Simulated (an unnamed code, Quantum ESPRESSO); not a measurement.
## RbCl: vibrational entropy S against temperature, fitted and tested on a withheld row

System: RbCl, 1 Rb and 1 Cl in the cell, space group Pm-3m. Cell as run: a = 3.783, b = 3.783, c = 3.783 Å, angles 90.0, 90.0, 90.0°, 2 atoms.

Method: DFT LDA, scalar-relativistic, plane waves, GBRV ultrasoft pseudopotentials (Quantum ESPRESSO 7.5). Settings shared by all rows: cutoff 40 Ry, 6×6×6 k-mesh, fixed occupations, 2×2×2 q-mesh, acoustic sum rule “simple”, DOS mesh 12×12×12. These are harmonic frequencies at zero temperature: anharmonic shifts and linewidths and thermal expansion are left out. The q mesh stands for a supercell only 7.6 Å across, so branches between the solved wavevectors are rough. The structure comes from a database and need not be the phase that is stable at ambient conditions.

Harmonic thermodynamic functions per atom, summed over the density of states scaled to three modes an atom; melting is ignored.

Computed values, one withheld:

| temperature (K) | vibrational entropy S (J/mol-atom/K) |
| --- | --- |
| 0 | 0.00 |
| 50 | 7.48 |
| 100 | 19.44 |
| 200 | 35.01 |
| 300 | 44.78 |
| 400 | 51.84 |
| 500 | ? |
| 600 | 61.86 |
| 700 | 65.69 |
| 800 | 69.01 |
| 900 | 71.94 |
| 1000 | 74.56 |

Q: Choose a law, fit it, and give the withheld vibrational entropy S (temperature = 500 K).

**Law.** At high temperature the harmonic entropy is S = 3R [ln(T/θ₀) + 1] + b/T², with kθ₀ the geometric mean of ħω, so S − 3R ln T is a straight line in 1/T² (3R = 24.943 J/(mol K), T in K). Only rows from 300 K up are used. In symbols, S − 3R ln T = c0 + c1 (10⁴/T²), with vibrational entropy S in J/mol-atom/K.

**Fit.** Least squares on 7 rows: the means are 0.0371096 for 10⁴/T² and -97.6745 for S − 3R ln T; the sums about the means are Sxx = 0.00829651 and Sxy = 0.0206499. So c1 = Sxy/Sxx = 2.489 and c0 = -97.6745 − c1 × 0.0371096 = -97.7668.

| temperature (K) | 10⁴/T² | S − 3R ln T | computed | fit | computed − fit |
| --- | --- | --- | --- | --- | --- |
| 300 | 0.11111 | -97.4917 | 44.78 | 44.781 | -0.001 |
| 400 | 0.0625 | -97.6075 | 51.84 | 51.836 | 0.004 |
| 600 | 0.027778 | -97.7012 | 61.86 | 61.864 | -0.004 |
| 700 | 0.020408 | -97.7162 | 65.69 | 65.690 | 0.000 |
| 800 | 0.015625 | -97.7269 | 69.01 | 69.009 | 0.001 |
| 900 | 0.012346 | -97.7349 | 71.94 | 71.939 | 0.001 |
| 1000 | 0.01 | -97.7429 | 74.56 | 74.561 | -0.001 |

The intercept is 3R (1 − ln θ₀), so θ₀ = exp(1 − c0/3R) = 137 K, or 95.2 cm⁻¹.

**Prediction.** At temperature = 500 K, 10⁴/T² = 0.04, the fit gives S − 3R ln T = -97.6672, so the law predicts 57.346 J/mol-atom/K. The computed value is 57.35 J/mol-atom/K, within one unit of its last digit of the prediction. The row lies between fitted rows, so this is an interpolation.

Wall times in the study that this comes from, which may hold more runs than are used here (LDA, RbCl, 2 atoms, k-mesh 6×6×6, cutoff 40 Ry), on shared hosts:

| program | run | q-mesh | hardware | wall time |
| --- | --- | --- | --- | --- |
| Quantum ESPRESSO's pw.x | SCF | – | 4 MPI ranks of Arm Neoverse V1 | 3.2 s |
| Quantum ESPRESSO's ph.x | phonons by linear response | 2×2×2 | 4 MPI ranks of Arm Neoverse V1 | 2.5 min |
| Quantum ESPRESSO's matdyn.x | phonon density of states | 2×2×2 | 1 thread of Arm Neoverse V1 | 1.3 s |

Each time is that of one step. Some steps read the files of earlier runs, which need not all be listed here.

[Hosts, paths, dates, database ids (printed as entryN), source tags and the programs' standing remarks are cut or masked in the printed files.]
